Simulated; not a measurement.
# V_Zn (0) in a 54-atom cell of ZnS (F-43m), part 2 of 2

Wanted: the geometry of V_Zn at charge 0 in ZnS (F-43m), and the states that it brings. We take a cell of 54 host atoms with 1 Zn taken out.

Plane-wave PAW DFT, r2SCAN; relaxation and single points of a defect supercell.

So far: The structure; Relaxation, r2SCAN.

### 3. Single point

Level of this step: plane-wave PAW DFT, r2SCAN; single point of a neutral defect supercell on the structure relaxed with r2SCAN; PAW set soft_1.

The relaxed structure is kept and the sampling changed to a 2×2×2 shifted mesh. This run also reports how far each state near the gap is spread, and the spin density at the nuclei.

The sampling is now a 2×2×2 shifted mesh.

q0_M2.point/input.yaml

```yaml
crystal:
  checkpoint: "../q0_M2.relax.run"
  host: checkpoint
basis:
  ecutwfc: 500
  xc_grid: 2
hamiltonian:
  xc: r2scan
  pseudopotentials: { kind: paw, paw: { folder: soft_1 } }
kpoints:
  mp_grid: { grid: [2, 2, 2], shift: [0.5, 0.5, 0.5] }
magnetization:
  spin_polarized: true
  initial_magnetization: 2
  spin_locking: { lock_magnetization: hard }
scf:
  occupations: { method: fermi_dirac, width: 0.01 }
  max_iter: 100
output:
  forces: true
  eigenvalues: true
  charged_corrections:
    epsilon: 6.09
    static_epsilon: 9.21
    defect_position: [0.666667, 0.333333, 0.666667]
  eigenstates: { localisation: true }
  populations: true
  efg: {}
  band_densities: [{ bands: [v1, v1] }, { bands: [c1, c1] }]
  write_density: true
  write_potential: true
  volumetric_format: npy
checkpoint:
  read: "../q0_M2.relax.run"
  write: "../q0_M2.point.run"
  compress: false
  write_wavefunctions: false
  write_every: 100000
```

Command:

```sh
> dft run input.yaml --threads 4 --pin off --max-ram 15073MiB --backend cpu --events-out ev --progress --plain --runs-dir out
```

Numbers of over 12 decimals in the logs are rounded to 6 here.

The log of the run:

```text
[...]
crystal.checkpoint: the structure is that of <dir>, a `relax` run, at its step 6: its result, under r2scan at a charge of 0 e; 53 atoms read, 0 with a starting moment; crystal.structure_sha256 for this input is
[...]
Crystal: 53 atoms, lattice volume = 1155.207 Å³
Basis set: ecut = 500 eV, 29363 PW (Γ), exchange–correlation on 180×180×180 points (8 copies of the dense FFT grid, shifted against one another)
Bands: 291, of which v1, the nominal top of the filled ones, is band 237 counted from 1 (236 counted from 0)
Symmetry: 1 space group operations
[...]
k-points: 4 of 8 (time reversal used)
[...]
Stability of the state it starts from, as read at its close in the collinear treatment: not read, because the mixer in use, unlike msr1, does not test its closes by its own steps (another_mixer); its run was given moments
Starting moments: Σ|m| = 2 μB on 53 of 53 sites; this step starts from the density that it was given
[...]
SCF iter  18: F=-110970.994143 eV  HF=-110970.994143 eV  |F-HF|=8.70e-9  |Δ(HF+E_count)|=   2.06e-8  Δρ=8.24e-7 (↑6.42e-7 ↓8.24e-7)  dr2=3.96e-8  dr2_τ=1.45e-10  dr2_m=3.95e-10  M=2.000 μB ∫|m|=2.271 μB  ethr=1.14e-11  ⟨swp⟩=7.2  Hψ=13632  notcnv=0
SCF 1 converged in 18 iterations: F = -110970.994143 eV  dr2 = 3.96e-8
[...]
this state was not tested for a lower state beside it, because the mixer in use, unlike msr1, does not test its closes by its own steps (another_mixer; see scf.mixing.algorithm and scf.lower_state_search)
SCF converged after 18 iterations
Magnetization: 2.0000 μB (238.0000 up, 236.0000 down)
Absolute magnetization: 2.2795 μB (∫|ρ↑−ρ↓|, with the PAW one-centre terms)
[...]
Per-site moments (μB) at R_I (Å): [(0.000228415, 0.990360), (0.074524, 0.992660), (0.000186005, 0.990200), [... 50 left out ...]
Free energy (F): -110970.994143 eV
[...]
Internal energy: -110970.994137 eV  (E = F + TS)
E sigma→0 (E₀):  -110970.994140 eV
Entropy (-TS):   -0.000005 eV (-0.000 meV/atom)
Fermi energy:    4.279711 (↑ 5.620989, ↓ 4.276050) eV
[...]
--- Forces (eV/Å), atoms counted from 1 ---
  atom   1  Zn     0.01243047     0.00801976     0.01139744
  atom   2  S     -0.01011442    -0.00173824    -0.00310829
  [... 2 atoms left out ...]
  atom   5  Zn     0.04860972     0.04896093     0.07014392
  [... 16 atoms left out ...]
  atom  22  S     -0.03799739    -0.03800729    -0.04351034
  [... 1 atom left out ...]
  atom  24  S     -0.04696784    -0.04846205    -0.03411183
  atom  25  Zn     0.05228504     0.06340149     0.04621702
  [... 2 atoms left out ...]
  atom  28  S     -0.04889289    -0.02394839    -0.05482163
  atom  29  Zn     0.24713986    -0.08302281    -0.07975936
  [... 7 atoms left out ...]
  atom  37  Zn     0.06378354     0.05033071     0.04782039
  [... 2 atoms left out ...]
  atom  40  S     -0.02559540    -0.05249569    -0.05142502
  atom  41  Zn    -0.07512866     0.24230674    -0.07711957
  [... 3 atoms left out ...]
  atom  45  Zn    -0.07879954    -0.07488861     0.24498528
  [... 8 atoms left out ...]
  max |Σ_I F_I| component: 1.81e-3 eV/Å
--- PAW observables at the nuclei: V_zz in 10²¹ V/m², potentials from the cell's mean, atoms counted from 1 ---
  [... 8 lines on atoms farther from the defect left out ...]
  atom   5  Zn V_zz =    +1.763250   η = 0.8075   by run symmetry: allowed
            electrostatic potential = -3940.993966 V   contact ρ = 169876.638337 e/Å³   contact ρ_s (e/Å³): all electrons -0.432792, valence -0.420764
  [... 32 lines on atoms farther from the defect left out ...]
  atom  22  S  V_zz =    -1.868798   η = 0.0029   by run symmetry: allowed
[...]
atom  24  S  V_zz =    +3.018782   η = 0.0663   by run symmetry: allowed
[...]
atom  25  Zn V_zz =    +1.727895   η = 0.8829   by run symmetry: allowed
[...]
atom  28  S  V_zz =    +3.307173   η = 0.0584   by run symmetry: allowed
[...]
atom  29  Zn V_zz =    -2.776806   η = 0.3094   by run symmetry: allowed
[...]
atom  37  Zn V_zz =    +1.709990   η = 0.8875   by run symmetry: allowed
[...]
atom  40  S  V_zz =    +3.389454   η = 0.0551   by run symmetry: allowed
[...]
atom  41  Zn V_zz =    -2.727188   η = 0.3158   by run symmetry: allowed
[...]
atom  45  Zn V_zz =    -2.741787   η = 0.3240   by run symmetry: allowed
[...]
--- Band table (eV; the first three rows and the last of 8) ---
[...]
[... further k-points left out ...]
--- Löwdin populations: 53 sites ---
  site symbol       q [e]    m [muB]
     0     Zn     10.6961     0.0000
     1      S      7.0763     0.1060
  [... 2 atoms left out ...]
     4     Zn     10.6862    -0.0014
  [... 16 atoms left out ...]
    21      S      6.9996     0.2126
  [... 1 atom left out ...]
    23      S      6.9249     0.4125
    24     Zn     10.6864    -0.0014
  [... 2 atoms left out ...]
    27      S      6.9203     0.4224
    28     Zn     10.6930    -0.0003
  [... 7 atoms left out ...]
    36     Zn     10.6863    -0.0014
  [... 2 atoms left out ...]
    39      S      6.9190     0.4250
    40     Zn     10.6928    -0.0003
  [... 3 atoms left out ...]
    44     Zn     10.6927    -0.0003
  [... 8 atoms left out ...]
  spilling = 0.009903 (of n_electrons = 474.000000)
--- Band densities, each state counted as filled ---
  window                                       electrons  max residual (eV)  cut levels
  bands: [v1, v1]                    1.000000 + 1.000000             1.3e-4           1
  bands: [c1, c1]                    1.000000 + 1.000000             1.4e-4           1
```

Wall time 8.5 min (4 threads of Arm Neoverse V2, shared host); peak memory 8.5 GiB.

Under r2SCAN at a 2×2×2 shifted mesh the largest force component on this structure is 0.25 eV/Å, so it isn't at rest in these settings.

From eigenstates.tsv, first k-point; energies on the run's zero. The participation number counts the atoms that a state is spread over, of 53; bands count from 0.

```
spin  band  energy (eV)  occupation  participation  largest share on  share
down   230        3.719        1.00           29.1               S16   0.06
down   231        3.798        1.00           33.4               S46   0.06
down   232        3.798        1.00           33.4               S53   0.05
down   233        4.096        1.00           31.1               S47   0.06
down   234        4.097        1.00           31.2               S47   0.06
down   235        4.184        1.00            5.5               S22   0.39
down   236        4.563        0.00            5.7               S24   0.37
down   237        4.567        0.00            5.6               S40   0.32
down   238        7.084        0.00           50.4              Zn15   0.03
down   239        7.956        0.00           38.5              Zn19   0.03
down   240        8.129        0.00           31.3              Zn21   0.08
  up   232        3.697        1.00           25.5               S24   0.11
  up   233        3.814        1.00            8.9               S22   0.30
  up   234        3.853        1.00           28.5               S40   0.09
  up   235        3.855        1.00           27.3               S24   0.12
  up   236        4.178        1.00           39.0               S40   0.04
  up   237        4.178        1.00           38.9               S24   0.04
  up   238        7.057        0.00           50.6              Zn15   0.03
  up   239        7.942        0.00           38.2              Zn17   0.03
  up   240        8.109        0.00           31.4              Zn21   0.08
  up   241        8.280        0.00           36.6               Zn5   0.05
  up   242        8.280        0.00           36.6              Zn15   0.05
```

Under r2SCAN at the first k-point of a 2×2×2 shifted mesh, the highest filled state is spin down, spread over 6 of 53 atoms, and the lowest empty one, 0.38 eV above it, is spin down, spread over 6 of 53 atoms.

Löwdin populations of the atoms near the centre, and their excess over far atoms of the same element, which can also hold differences between inequivalent host sites (the log counts sites from 0):

```
atom  distance from the centre (Å)  electrons  excess
 S22                          2.41      7.000  -0.104
 S24                          2.65      6.925  -0.178
 S28                          2.66      6.920  -0.183
 S40                          2.66      6.919  -0.184
Zn29                          3.86     10.693  -0.002
Zn41                          3.86     10.693  -0.002
Zn45                          3.87     10.693  -0.002
Zn25                          3.93     10.686  -0.008
```

The largest moments in the atoms' spheres: S40 0.27, S28 0.26, S24 0.26, S22 0.13, S16 0.08, S32 0.07 μB.

Isotropic hyperfine couplings from the contact spin densities (Fermi contact term with core polarisation, no dipolar part), the largest:

```
atom  isotope  distance from the centre (Å)  contact spin density (e/Å³)  A (MHz)
 S40      33S                          2.66                        0.700     17.8
 S28      33S                          2.66                        0.697     17.7
 S24      33S                          2.65                        0.683     17.4
 S22      33S                          2.41                        0.461     11.7
 Zn5     67Zn                          3.93                       -0.433     -9.0
Zn35     67Zn                          3.93                       -0.432     -9.0
 Zn9     67Zn                          3.94                       -0.432     -9.0
Zn50     67Zn                          3.94                       -0.431     -9.0
Zn25     67Zn                          3.93                       -0.429     -8.9
Zn37     67Zn                          3.93                       -0.429     -8.9
```

Spin density in the ac plane at fractional y = 0.333, through the centre, with atoms of Zn within 0.45 Å of it.

Ten even steps from '0' (-0.003 e/Å³) to '9' (0.051 e/Å³), each cell a mean:
```
000000000024200011000142000000000
000000000000100001100000000000000
000000000000000025874100000000000
000000000000000014897310000000000
000000000000000001344310000000000
000000000000000000011110000000000
100000000000000000000000000000001
620000000024200011100000011110014
320000000013200012321000012431001
000011111100000002664100013796100
000001111110000011265310012599300
110000110110000011112210001244201
110000000000000001100000000011000
000000000000000000000000000000000
000000000000000000000110000000000
410000000022100000000341000000015
520011100011100001100121000000002
000012210000000001110000000000000
000001111100000001111000000000000
000000012210000001111000000000000
000000001110000000111000000000000
000000000000000000000000000000000
000000000010000000000110000000000
000000000154100111000461000000000
```
Columns run along a (11.8 Å), rows up along c (11.8 Å). Atoms in or near the plane, at fractional coordinates: Zn at (0.00, 0.00), Zn at (0.00, 0.33), Zn at (0.00, 0.67), Zn at (0.33, 0.00), Zn at (0.33, 0.33), Zn at (0.34, 0.66), Zn at (0.67, 0.00), Zn at (0.66, 0.34).

Electrostatic potential energy in the ac plane at fractional y = 0.333, through the centre, with atoms of Zn within 0.45 Å of it. With pseudopotentials it is smooth inside the atoms' cores, unlike the true potential.

Values in eV, 13 rows by 16 columns, each cell a mean:
```
-40  -9   5   2  -6 -37 -22   4   1   1 -25 -33   1   3   2 -15
  5   6   6  -6   0   5   5   7   3   2   7   5   7   3  -7   3
  8   9   9   7   4   7   9  10  10   9  10  10  10   9   5   4
-18   6   9   7 -16 -26   1   9  11  11  11  11  10   9   1 -30
-51 -11   6   5 -11 -51 -32   5   7   9  11  11  10   9   5 -28
 -4   0   4  -7   0  -2  -6   4  -3  -2   9  11  11   7  -1   2
  8   9   8   4   2   7   9   9   6   1   7  10  10   9   4   3
 -1   8   9   6 -11  -9   6   9   7  -8 -18   2   9   9   2 -13
-47  -3   8   6 -25 -55 -19   7   7 -10 -53 -34   5   8   1 -43
-23  -5   4  -3   1 -16 -14   4  -2   0  -6 -14   4   1  -2  -4
  8   8   7  -1   0   7   8   8   3  -2   6   8   8   6  -3   4
  6   9   9   6   0   3   9   9   8   1  -1   7   9   9   5  -1
-35   2   9   5 -30 -44  -6   8   7 -13 -49 -22   7   8  -1 -42
```
Columns run along a (11.8 Å; values clipped at the 3rd and 97th percentile), rows up along c (11.8 Å). Atoms in or near the plane, at fractional coordinates: Zn at (0.00, 0.00), Zn at (0.00, 0.33), Zn at (0.00, 0.67), Zn at (0.33, 0.00), Zn at (0.33, 0.33), Zn at (0.34, 0.66), Zn at (0.67, 0.00), Zn at (0.66, 0.34).

Valence density in the ac plane at fractional y = 0.333, through the centre, with atoms of Zn within 0.45 Å of it. It is the smooth field of the valence electrons, not physical close to the nuclei.

Values in e/Å³, 13 rows by 16 columns, each cell a mean:
```
 7  1  0  0  1  8  2  0  0  0  4  4  0  0  0  2
 0  0  0  1  1  0  0  0  0  0  0  0  0  0  1  0
 0  0  0  0  0  0  0  0  0  0  0  0  0  0  0  0
 2  0  0  0  1  3  0  0  0  0  0  0  0  0  0  3
14  1  0  0  1 16  3  0  0  0  0  0  0  0  0  5
 0  0  0  1  0  0  0  0  1  1  0  0  0  0  1  0
 0  0  0  0  0  0  0  0  0  0  0  0  0  0  0  0
 0  0  0  0  1  1  0  0  0  1  2  0  0  0  0  1
13  0  0  0  2 18  2  0  0  1 16  5  0  0  0  8
 2  0  0  1  0  2  1  0  1  1  1  1  0  1  1  1
 0  0  0  1  1  0  0  0  0  1  0  0  0  0  1  0
 0  0  0  0  0  0  0  0  0  0  0  0  0  0  0  0
 8  0  0  0  3 12  1  0  0  1 13  3  0  0  0  7
```
Columns run along a (11.8 Å), rows up along c (11.8 Å). Atoms in or near the plane, at fractional coordinates: Zn at (0.00, 0.00), Zn at (0.00, 0.33), Zn at (0.00, 0.67), Zn at (0.33, 0.00), Zn at (0.33, 0.33), Zn at (0.34, 0.66), Zn at (0.67, 0.00), Zn at (0.66, 0.34).

From the caveats of place-levels on the r2SCAN run of this state at a 2×2×2 shifted mesh, each cut to its opening words:

- charge 0 (2 μB): its alignment with the host at atomic sites is doubtful: the mean over the far sites moves by -0.1109 eV from their farther parts to their nearer, more than [...]
- charge 0 (2 μB): flagged: stability check not made

### 4. Outcome

```yaml
charge: 0
total_moment: 2.00 μB, locked in the input
energy_gained_in_the_first_finished_relaxation_of_this_state_as_set_up: 0.68 eV, from the randomly displaced start
largest_displacement_from_the_ideal_sites: 0.26 Å
atoms_nearest_to_the_centre: S 2.41, S 2.65, S 2.66, S 2.66, Zn 3.86, Zn 3.86, Zn 3.87 Å
highest_filled_state_at_the_first_k_point: spin down, spread over 6 of 53 atoms
lowest_empty_state_at_the_first_k_point: 0.38 eV above it, spin down, spread over 6 of 53 atoms
largest_moment_in_an_atom_s_sphere: 0.27 μB on S40; 2 others come within a tenth of that
```

At charge 0 the cell relaxes by 0.68 eV from its start (a figure that depends in part on that start) in its first finished relaxation; after the last one (r2SCAN) atoms stand up to 0.26 Å from the ideal sites; at the first k-point the highest filled state is spread over 6 of 53 atoms and the lowest empty one lies 0.38 eV above it. place-levels (r2SCAN) holds charge 0 at 2 μB (lowest) and 0 μB (0.15 eV over the lowest), and puts (+1/0) at -0.19 eV and (0/−1) at 0.37 eV above the valence top, with a gap of 2.30 eV. The energy fell by 0.675 eV from the randomly displaced start; against the sites as typed, S40 ends farthest off, by 0.26 Å, once the mean shift is taken out. Limits: r2SCAN makes the gap too small and tends to spread out bound carriers; force components of up to 0.25 eV/Å remain in a run at the final settings.

[Logs are printed without paths, hosts, clocks, repeated set-up lines and the standing remarks that a program may print on its own settings, such as how far it seeks lower states.]

[Hosts, paths, dates, database ids (printed as entryN), source tags and the programs' standing remarks are cut or masked in the printed files.]

[A defect's name tells the site on which it was built; relaxed atoms can leave that site.]

[For some hosts the program warned that the k-mesh of the response run may be too coarse for force constants and the static dielectric constant; such warnings are not shown here.]
